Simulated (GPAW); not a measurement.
Two runs on CsH (Fm-3m).

The database entry behind the starting cell differs from later determinations by our own check (0.1 to 0.3 % short, probably kX units), so it need not match the best structure at ambient conditions.

It takes space group Fm-3m (No. 225, cubic). Conventional cell: a = 6.376 Å, b = 6.376 Å, c = 6.376 Å, α = 90.00°, β = 90.00°, γ = 90.00°. Nearest to Cs lie 6 H at 3.19 Å. Nearest to H lie 6 Cs at 3.19 Å. Farther neighbours are not listed.

```cif
data_structure
_symmetry_space_group_name_H-M 'P 1'
_symmetry_Int_Tables_number 1
_cell_length_a 4.5085
_cell_length_b 4.5085
_cell_length_c 4.5085
_cell_angle_alpha 60.000
_cell_angle_beta 60.000
_cell_angle_gamma 60.000
_cell_volume 64.80
loop_
_atom_site_label
_atom_site_type_symbol
_atom_site_fract_x
_atom_site_fract_y
_atom_site_fract_z
_atom_site_occupancy
Cs1 Cs 0.00000 0.00000 0.00000 1
H2 H 0.50000 0.50000 0.50000 1
```

The cell and positions come from the Crystallography Open Database and are kept as given unless a step says otherwise. Spin-orbit coupling is left out unless a run names it.

The first (GPAW, G0W0 on LDA, PAW, 4×4×4 mesh, 193 bands, screening to 120 eV, Godby-Needs plasmon pole) moved the gap on the mesh from 1.95 eV to 4.23 eV.

**Question.** What gap does the second give (GPAW, one-shot HSE06 on LDA, PAW, 4×4×4 mesh, static)?

3.38 eV, that is −0.85 eV from the first. A hybrid holds a fixed share of exchange, and no screening is computed.

Measured cost of this study's runs, whether or not they are used above (GPAW, CsH, 2 atoms, cutoff 600 eV), all on 4 MPI ranks of Arm Neoverse V2, shared host:

| run | level | k-mesh | bands | screening cutoff | frequencies | wall time |
| --- | --- | --- | --- | --- | --- | --- |
| SCF | LDA | 6×6×6 | – | – | – | 4.2 s |
| states at fixed density | LDA | 4×4×4 | 426 | – | – | 21 s |
| G0W0 | LDA | 4×4×4 | 193 | 120 eV | plasmon pole | 56 s |
| hybrid levels | HSE06 on LDA | 4×4×4 | – | – | – | 2.7 s |

Each time is that of one step. Some steps read the files of earlier runs, which need not all be listed here.

[Paths, hosts, dates, memory and timing lines, banners, echoed tables and standing remarks are left out of the program output.]

[Logs are printed without paths, hosts, clocks, repeated set-up lines and the standing remarks that a program may print on its own settings, such as how far it seeks lower states.]

[Runs of the session that timed out or met a known fault of the program may be left out.]

[Hosts, paths, dates, database ids (printed as entryN), source tags and the programs' standing remarks are cut or masked in the printed files.]
